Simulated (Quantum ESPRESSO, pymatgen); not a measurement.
# TiO2 (Anatase): a ladder of relaxations against experiment

The experiment: a structure determination of TiO2 (Anatase) (doi:10.1524/zkri.1972.136.3-4.273, 1972; from the Crystallography Open Database) gives coordinates of symmetry I4_1/amd and, in the standard setting, a = 3.7842 Å, c = 9.5146 Å, at 298.15 K. Of 3 other database entries left by a screen for date, conditions and known doubts (one for each paper, copies merged, outliers from papers on other subjects dropped), 3 agree within 0.3 % on the edges; their volumes differ by 0.0 to +0.1 %. The database also has entries of this formula in P4_2/mnm, Pbca and Pbcn, which weren't examined. The runs start from another database entry of the same phase, one of these (a = 3.7850 Å, c = 9.5196 Å). The calculations give a static lattice, without the thermal and zero-point expansion that the measured cell holds, so a cell somewhat smaller than measured can be the better one. How near does each level of theory come, and at what cost?

Calculated with Quantum ESPRESSO 7.5; plane-wave DFT, scalar-relativistic, without spin-orbit coupling; levels PBE, PBEsol, LDA, vdW-DF-cx, rVV10 and rev-vdW-DF2, program as each step says.

## 1. Starting point

Symmetry: I4_1/amd, No. 141, tetragonal system. Conventional cell: a = 3.785 Å, b = 3.785 Å, c = 9.520 Å, α = 90.00°, β = 90.00°, γ = 90.00°. Nearest to Ti lie 6 O at 1.93 to 2.00 Å. Nearest to O lie 3 Ti at 1.93 to 2.00 Å. Farther neighbours and most contacts between anions are not listed.

## 2. PBE, the base run (Quantum ESPRESSO, GBRV 1.5 ultrasoft)

The work starts with PBE at the base settings of this series. The cutoff is 544 eV.

The input, pw.in:

```
&control
  calculation = 'vc-relax'
  pseudo_dir = './'
  outdir = './tmp'
  disk_io = 'none'
  tstress = .true.
  tprnfor = .true.
  forc_conv_thr = 3.89e-04
  etot_conv_thr = 1.0e-4
  nstep = 60
/
&system
  ibrav = 0
  nat = 6
  ntyp = 2
  ecutwfc = 40
  ecutrho = 240
  occupations = 'smearing'
  smearing = 'fd'
  degauss = 0.00367
/
&electrons
  conv_thr = 3.0e-08
  mixing_beta = 0.4
  electron_maxstep = 120
/
&ions
/
&cell
  press_conv_thr = 0.15
/
ATOMIC_SPECIES
  Ti 47.867 ti_pbe_v1.4.uspp.F.UPF
  O 15.999 o_pbe_v1.2.uspp.F.UPF
CELL_PARAMETERS angstrom
  -1.89250000 1.89250000 4.75980000
  1.89250000 -1.89250000 4.75980000
  1.89250000 1.89250000 -4.75980000
ATOMIC_POSITIONS crystal
  Ti 0.00000000 0.00000000 0.00000000
  Ti 0.75000000 0.25000000 0.50000000
  O 0.21017000 0.21017000 0.00000000
  O 0.96017000 0.46017000 0.50000000
  O 0.53983000 0.03983000 0.50000000
  O 0.78983000 0.78983000 0.00000000
K_POINTS automatic
  10 10 10 0 0 0
```

Command:

```console
$ OMP_NUM_THREADS=1 mpirun -n 8 pw.x -nk 8 -in pw.in > pw.x.log
```

The log of the run:

```text
Program PWSCF v.7.5 starts

     This program is part of the open-source Quantum ESPRESSO suite
     for quantum simulation of materials; please cite
         "P. Giannozzi et al., J. Phys.:Condens. Matter 21 395502 (2009);
         "P. Giannozzi et al., J. Phys.:Condens. Matter 29 465901 (2017);
         "P. Giannozzi et al., J. Chem. Phys. 152 154105 (2020);
          URL
     in publications or presentations arising from this work. More details at

     Parallel version (MPI & OpenMP), running on       8 processor cores
     Number of MPI processes:                 8
     Threads/MPI process:                     1

     MPI processes distributed on     1 nodes
     205864 MiB available memory on the printing compute node when the environment starts

     Current dimensions of program PWSCF are:
     Max number of different atomic species (ntypx) = 10
     Max number of k-points (npk) =  40000
     Max angular momentum in pseudopotentials (lmaxx) =  4
     Message from routine setup:
     using ibrav=0 with symmetry is DISCOURAGED, use correct ibrav instead

     K-points division:     npool     =       8
     Subspace diagonalization in iterative solution of the eigenvalue problem:
     a serial algorithm will be used

     G-vector sticks info
     --------------------
     sticks:   dense  smooth     PW     G-vecs:    dense   smooth      PW
     Sum        1745    1161    425                28957    15761    3509

     Using Slab Decomposition

     bravais-lattice index     =            0
     lattice parameter (alat)  =      10.3192  a.u.
     unit-cell volume          =     460.1687 (a.u.)^3
     number of atoms/cell      =            6
     number of atomic types    =            2
     number of electrons       =        48.00
     number of Kohn-Sham states=           29
     kinetic-energy cutoff     =      40.0000  Ry
     charge density cutoff     =     240.0000  Ry
     scf convergence threshold =      3.0E-08
     mixing beta               =       0.4000
     number of iterations used =            8  plain     mixing
     energy convergence thresh.=      1.0E-04
     force convergence thresh. =      3.9E-04
     press convergence thresh. =      1.5E-01
     Exchange-correlation= SLA  PW   PBE  PBE
                           (   1   4   3   4   0   0   0)
     nstep                     =           60

     celldm(1)=  10.319152  celldm(2)=   0.000000  celldm(3)=   0.000000
     celldm(4)=   0.000000  celldm(5)=   0.000000  celldm(6)=   0.000000

     crystal axes: (cart. coord. in units of alat)
               a(1) = (  -0.346570   0.346570   0.871653 )
               a(2) = (   0.346570  -0.346570   0.871653 )
               a(3) = (   0.346570   0.346570  -0.871653 )

     reciprocal axes: (cart. coord. in units 2 pi/alat)
               b(1) = (  0.000000  1.442711  0.573623 )
               b(2) = (  1.442711  0.000000  0.573623 )
               b(3) = (  1.442711  1.442711  0.000000 )

     PseudoPot. # 1 for Ti read from file:
     ./ti_pbe_v1.4.uspp.F.UPF
     Pseudo is Ultrasoft + core correction, Zval = 12.0
     Generated by new atomic code, or converted to UPF format
     Using radial grid of  851 points,  6 beta functions with:
                l(1) =   0
                l(2) =   0
                l(3) =   1
                l(4) =   1
                l(5) =   2
                l(6) =   2
     Q(r) pseudized with  6 coefficients,  rinner =    1.000   1.000   1.000
                                                       1.000   1.000

     PseudoPot. # 2 for O  read from file:
     ./o_pbe_v1.2.uspp.F.UPF
     Pseudo is Ultrasoft + core correction, Zval =  6.0
     Generated by new atomic code, or converted to UPF format
     Using radial grid of  737 points,  5 beta functions with:
                l(1) =   0
                l(2) =   0
                l(3) =   1
                l(4) =   1
[...]
Q(r) pseudized with  8 coefficients,  rinner =    0.900   0.900   0.900
                                                       0.900   0.900

     atomic species   valence    mass     pseudopotential
     Ti               12.00    47.86700     Ti( 1.00)
     O                 6.00    15.99900     O ( 1.00)

     16 Sym. Ops., with inversion, found ( 8 have fractional translation)

   Cartesian axes

     site n.     atom                  positions (alat units)
         1        Ti     tau(   1) = (   0.0000000   0.0000000   0.0000000  )
         2        Ti     tau(   2) = (   0.0000000   0.3465698   0.4358264  )
         3        O      tau(   3) = (  -0.0000000   0.0000000   0.3663906  )
         4        O      tau(   4) = (   0.0000000   0.3465698   0.8022170  )
         5        O      tau(   5) = (   0.0000000   0.3465698   0.0694359  )
         6        O      tau(   6) = (   0.0000000  -0.0000000   1.3769152  )

     number of k points=   102  Fermi-Dirac smearing, width (Ry)=  0.0037
     [... k-point list left out ...]

     Dense  grid:    28957 G-vectors     FFT dimensions: (  60,  60,  54)

     Smooth grid:    15761 G-vectors     FFT dimensions: (  48,  48,  48)

     Estimated max dynamical RAM per process >      57.26 MB

     Estimated total dynamical RAM >     408.60 MB

     Check: negative core charge=   -0.000008

[...]
b(3) = (  1.436122  1.436122  0.000000 )

     PseudoPot. # 1 for Ti read from file:
     ./ti_pbe_v1.4.uspp.F.UPF
     Pseudo is Ultrasoft + core correction, Zval = 12.0
     Generated by new atomic code, or converted to UPF format
     Using radial grid of  851 points,  6 beta functions with:
[...]
Q(r) pseudized with  6 coefficients,  rinner =    1.000   1.000   1.000
                                                       1.000   1.000

     PseudoPot. # 2 for O  read from file:
     ./o_pbe_v1.2.uspp.F.UPF
     Pseudo is Ultrasoft + core correction, Zval =  6.0
     Generated by new atomic code, or converted to UPF format
     Using radial grid of  737 points,  5 beta functions with:
                l(1) =   0
                l(2) =   0
                l(3) =   1
                l(4) =   1
                l(5) =   2
     Q(r) pseudized with  8 coefficients,  rinner =    0.900   0.900   0.900
                                                       0.900   0.900

     atomic species   valence    mass     pseudopotential
     Ti               12.00    47.86700     Ti( 1.00)
     O                 6.00    15.99900     O ( 1.00)

     16 Sym. Ops., with inversion, found ( 8 have fractional translation)

   Cartesian axes

     site n.     atom                  positions (alat units)
         1        Ti     tau(   1) = (  -0.0000000  -0.0000000  -0.0000000  )
         2        Ti     tau(   2) = (   0.0000000   0.3481599   0.4438026  )
         3        O      tau(   3) = (  -0.0000000   0.0000000   0.3667922  )
         4        O      tau(   4) = (  -0.0000000   0.3481599   0.8105948  )
         5        O      tau(   5) = (   0.0000000   0.3481599   0.0770104  )
         6        O      tau(   6) = (  -0.0000000   0.0000000   1.4084182  )

     number of k points=   102  Fermi-Dirac smearing, width (Ry)=  0.0037
     [... k-point list left out ...]

     Dense  grid:    29693 G-vectors     FFT dimensions: (  60,  60,  54)

     Smooth grid:    16145 G-vectors     FFT dimensions: (  48,  48,  48)

     Estimated max dynamical RAM per process >      58.72 MB

     Estimated total dynamical RAM >     419.03 MB

     Check: negative core charge=   -0.000008

     Initial potential from superposition of free atoms

     starting charge      45.9999, renormalised to      48.0000

[...]
Starting wfcs are   36 randomized atomic wfcs

[...]
per-process dynamical memory:    49.9 Mb

     Self-consistent Calculation

[...]
c_bands:  1 eigenvalues not converged
     c_bands:  1 eigenvalues not converged
[...]
total energy              =    -368.46466753 Ry
[...]
iteration # 11     ecut=    40.00 Ry     beta= 0.40
     Davidson diagonalization with overlap
     ethr =  8.57E-09,  avg # of iterations =  2.6

[...]
total cpu time spent up to now is      281.6 secs

     total energy              =    -368.46466764 Ry
     estimated scf accuracy    <       0.00000075 Ry

     iteration # 12     ecut=    40.00 Ry     beta= 0.40
     Davidson diagonalization with overlap
     ethr =  1.56E-09,  avg # of iterations =  4.0

[...]
total cpu time spent up to now is      285.0 secs

     total energy              =    -368.46466789 Ry
     estimated scf accuracy    <       0.00000008 Ry

     iteration # 13     ecut=    40.00 Ry     beta= 0.40
     Davidson diagonalization with overlap
     ethr =  1.77E-10,  avg # of iterations =  1.6

     negative rho (up, down):  2.443E-03 0.000E+00

     total cpu time spent up to now is      287.6 secs

     total energy              =    -368.46466788 Ry
     estimated scf accuracy    <       0.00000002 Ry

     iteration # 14     ecut=    40.00 Ry     beta= 0.40
     Davidson diagonalization with overlap
     ethr =  4.74E-11,  avg # of iterations =  3.3

     negative rho (up, down):  2.443E-03 0.000E+00

     total cpu time spent up to now is      290.7 secs

     total energy              =    -368.46466789 Ry
     estimated scf accuracy    <          1.9E-09 Ry

     iteration # 15     ecut=    40.00 Ry     beta= 0.40
     Davidson diagonalization with overlap
     ethr =  3.87E-12,  avg # of iterations =  2.3

     negative rho (up, down):  2.443E-03 0.000E+00

     total cpu time spent up to now is      293.4 secs

     End of self-consistent calculation
     [... eigenvalues left out ...]
     the Fermi energy is     8.1012 ev

!    total energy              =    -368.46466789 Ry
     estimated scf accuracy    <          5.2E-11 Ry
     smearing contrib. (-TS)   =      -0.00000000 Ry
     internal energy E=F+TS    =    -368.46466789 Ry

     The total energy is F=E-TS. E is the sum of the following terms:
     one-electron contribution =    -164.25226926 Ry
     hartree contribution      =     102.73631404 Ry
     xc contribution           =     -65.23178097 Ry
     ewald contribution        =    -241.71693170 Ry

     convergence has been achieved in  15 iterations

     negative rho (up, down):  2.443E-03 0.000E+00

     Forces acting on atoms (cartesian axes, Ry/au):

[...]
atom    2 type  1   force =    -0.00000000    0.00000000   -0.00000000
     atom    3 type  2   force =    -0.00000000    0.00000000    0.00002028
     atom    4 type  2   force =     0.00000000   -0.00000000    0.00002028
     atom    5 type  2   force =     0.00000000    0.00000000   -0.00002028
     atom    6 type  2   force =     0.00000000    0.00000000   -0.00002028

     Total force =     0.000041     Total SCF correction =     0.000002

     Computing stress (Cartesian axis) and pressure

     negative rho (up, down):  2.443E-03 0.000E+00
          total   stress  (Ry/bohr**3)                   (kbar)     P=        0.52
   0.00000258   0.00000000  -0.00000000            0.38        0.00       -0.00
  -0.00000000   0.00000258  -0.00000000           -0.00        0.38       -0.00
   0.00000000   0.00000000   0.00000539            0.00        0.00        0.79

     Message from routine punch:
     Nothing written, as per user request (disk_io='none')

     [... timings left out ...]
=------------------------------------------------------------------------------=
   JOB DONE.
=------------------------------------------------------------------------------=
```

The job ended after 4.9 min (8 MPI ranks of Arm Neoverse V1, shared host; peak memory 0.83 GiB; 39 min of CPU time).

The steps of the relaxation:

| step | energy less that of the first step (eV) | largest force (eV/Å) | volume (Å³) |
| --- | --- | --- | --- |
| 1 | 0.0000 | 0.1903 | 68.19 |
| 2 | -0.0234 | 0.2046 | 69.71 |
| 3 | -0.0265 | 0.1234 | 69.73 |
| 4 | -0.0288 | 0.0308 | 69.79 |
| 5 | -0.0303 | 0.0083 | 69.86 |
| 6 | -0.0315 | 0.0220 | 69.92 |
| 7 | -0.0329 | 0.0242 | 69.99 |
| 8 | -0.0337 | 0.0111 | 70.08 |
| 9 | -0.0337 | 0.0034 | 70.08 |
| 10 | -0.0337 | 0.0003 | 70.08 |
| 11 | -0.0349 | 0.0005 | 70.08 |

| conventional cell, symmetrised | before | after | change |
| --- | --- | --- | --- |
| a (Å) | 3.785 | 3.802 | +0.5 % |
| b (Å) | 3.785 | 3.802 | +0.5 % |
| c (Å) | 9.520 | 9.694 | +1.8 % |
| volume (Å³/atom) | 11.36 | 11.68 | +2.8 % |

The atoms that moved most (Å, as changes of fractional coordinates times the final cell):

| atom | dx | dy | dz | length |
| --- | --- | --- | --- | --- |
| O3 | 0.000 | 0.000 | -0.034 | 0.034 |
| O4 | 0.000 | 0.000 | -0.034 | 0.034 |
| O5 | 0.000 | 0.000 | 0.034 | 0.034 |
| O6 | 0.000 | 0.000 | 0.034 | 0.034 |

The relaxed structure:

```cif
data_structure
_symmetry_space_group_name_H-M 'P 1'
_symmetry_Int_Tables_number 1
_cell_length_a 5.5427
_cell_length_b 5.5427
_cell_length_c 5.5427
_cell_angle_alpha 139.880
_cell_angle_beta 139.880
_cell_angle_gamma 58.036
_cell_volume 70.08
loop_
_atom_site_label
_atom_site_type_symbol
_atom_site_fract_x
_atom_site_fract_y
_atom_site_fract_z
_atom_site_occupancy
Ti1 Ti 0.00000 0.00000 0.00000 1
Ti2 Ti 0.75000 0.25000 0.50000 1
O3 O 0.20662 0.20662 0.00000 1
O4 O 0.95662 0.45662 0.50000 1
O5 O 0.54338 0.04338 0.50000 1
O6 O 0.79338 0.79338 0.00000 1
```

Quantum ESPRESSO ends a cell relaxation with one calculation on a basis chosen anew, whose energy isn't comparable with those of the walk. The program keeps the symmetry of the start, so no distortion to lower symmetry was tested.

Conventional cell: a = 3.8024 Å (+0.48 %), c = 9.6938 Å (+1.88 %); volume 11.679 Å³ an atom.

PBE: volume error +2.9 %.

## 3. PBEsol

PBEsol weakens the gradient correction of PBE to suit densely packed solids, so it should fall between LDA and PBE.

pw.in: that of step 2 with these lines changed.

```diff
@@ -32,4 +32,4 @@
 ATOMIC_SPECIES
-  Ti 47.867 ti_pbe_v1.4.uspp.F.UPF
-  O 15.999 o_pbe_v1.2.uspp.F.UPF
+  Ti 47.867 ti_pbesol_v1.4.uspp.F.UPF
+  O 15.999 o_pbesol_v1.2.uspp.F.UPF
 CELL_PARAMETERS angstrom
```

The log of the run:

```text
[banner, memory and clock lines left out]
Program PWSCF v.7.5 starts

          URL

     Message from routine setup:
     using ibrav=0 with symmetry is DISCOURAGED, use correct ibrav instead

     G-vector sticks info

     bravais-lattice index     =            0
     lattice parameter (alat)  =      10.3192  a.u.
     unit-cell volume          =     460.1687 (a.u.)^3
     number of atoms/cell      =            6
[...]
Computing stress (Cartesian axis) and pressure

     negative rho (up, down):  2.054E-03 0.000E+00
          total   stress  (Ry/bohr**3)                   (kbar)     P=       -0.07
[...]
0.00000000  -0.00000070   0.00000000            0.00       -0.10        0.00
   0.00000000   0.00000000   0.00000003            0.00        0.00        0.00

     Message from routine punch:
     Nothing written, as per user request (disk_io='none')

     [... timings left out ...]
[key lines of the parts left out:]
!    total energy              =    -367.99615628 Ry
the Fermi energy is     8.3374 ev
convergence has been achieved in  15 iterations
```

Wall time 4.9 min (8 MPI ranks); peak memory 0.85 GiB; 39 min of CPU time.

Conventional cell: a = 3.7729 Å (-0.30 %), c = 9.5518 Å (+0.39 %); volume 11.330 Å³ an atom.

PBEsol: volume error -0.2 %, against +2.9 % for PBE; the edges move by 1.47 % at most.

## 4. LDA

The local density approximation comes next; it usually gives cells that are too small.

pw.in: that of step 3 with these lines changed.

```diff
@@ -32,4 +32,4 @@
 ATOMIC_SPECIES
-  Ti 47.867 ti_pbesol_v1.4.uspp.F.UPF
-  O 15.999 o_pbesol_v1.2.uspp.F.UPF
+  Ti 47.867 ti_lda_v1.4.uspp.F.UPF
+  O 15.999 o_lda_v1.2.uspp.F.UPF
 CELL_PARAMETERS angstrom
```

The log of the run:

```text
[banner, memory and clock lines left out]
Program PWSCF v.7.5 starts

          URL

     Message from routine setup:
     using ibrav=0 with symmetry is DISCOURAGED, use correct ibrav instead

     G-vector sticks info

     bravais-lattice index     =            0
     lattice parameter (alat)  =      10.3192  a.u.
     unit-cell volume          =     460.1687 (a.u.)^3
     number of atoms/cell      =            6
[...]
Computing stress (Cartesian axis) and pressure

     negative rho (up, down):  1.464E-03 0.000E+00
          total   stress  (Ry/bohr**3)                   (kbar)     P=       -0.29
[...]
-0.00000000  -0.00000205  -0.00000000           -0.00       -0.30       -0.00
  -0.00000000   0.00000000  -0.00000183           -0.00        0.00       -0.27

     Message from routine punch:
     Nothing written, as per user request (disk_io='none')

     [... timings left out ...]
[key lines of the parts left out:]
!    total energy              =    -368.43203521 Ry
the Fermi energy is     8.4317 ev
convergence has been achieved in  14 iterations
```

It took 5.1 min on 8 MPI ranks; peak memory 0.71 GiB.

Conventional cell: a = 3.7458 Å (-1.02 %), c = 9.4558 Å (-0.62 %); volume 11.056 Å³ an atom.

LDA: volume error -2.6 %, against +2.9 % for PBE; the edges move by 2.46 % at most.

(Part 1 of 2 ends here.)

[Logs are printed without paths, hosts, clocks, repeated set-up lines and the standing remarks that a program may print on its own settings, such as how far it seeks lower states.]

[Hosts, paths, dates, database ids (printed as entryN), source tags and the programs' standing remarks are cut or masked in the printed files.]

[Quantum ESPRESSO's closing line is left out.]
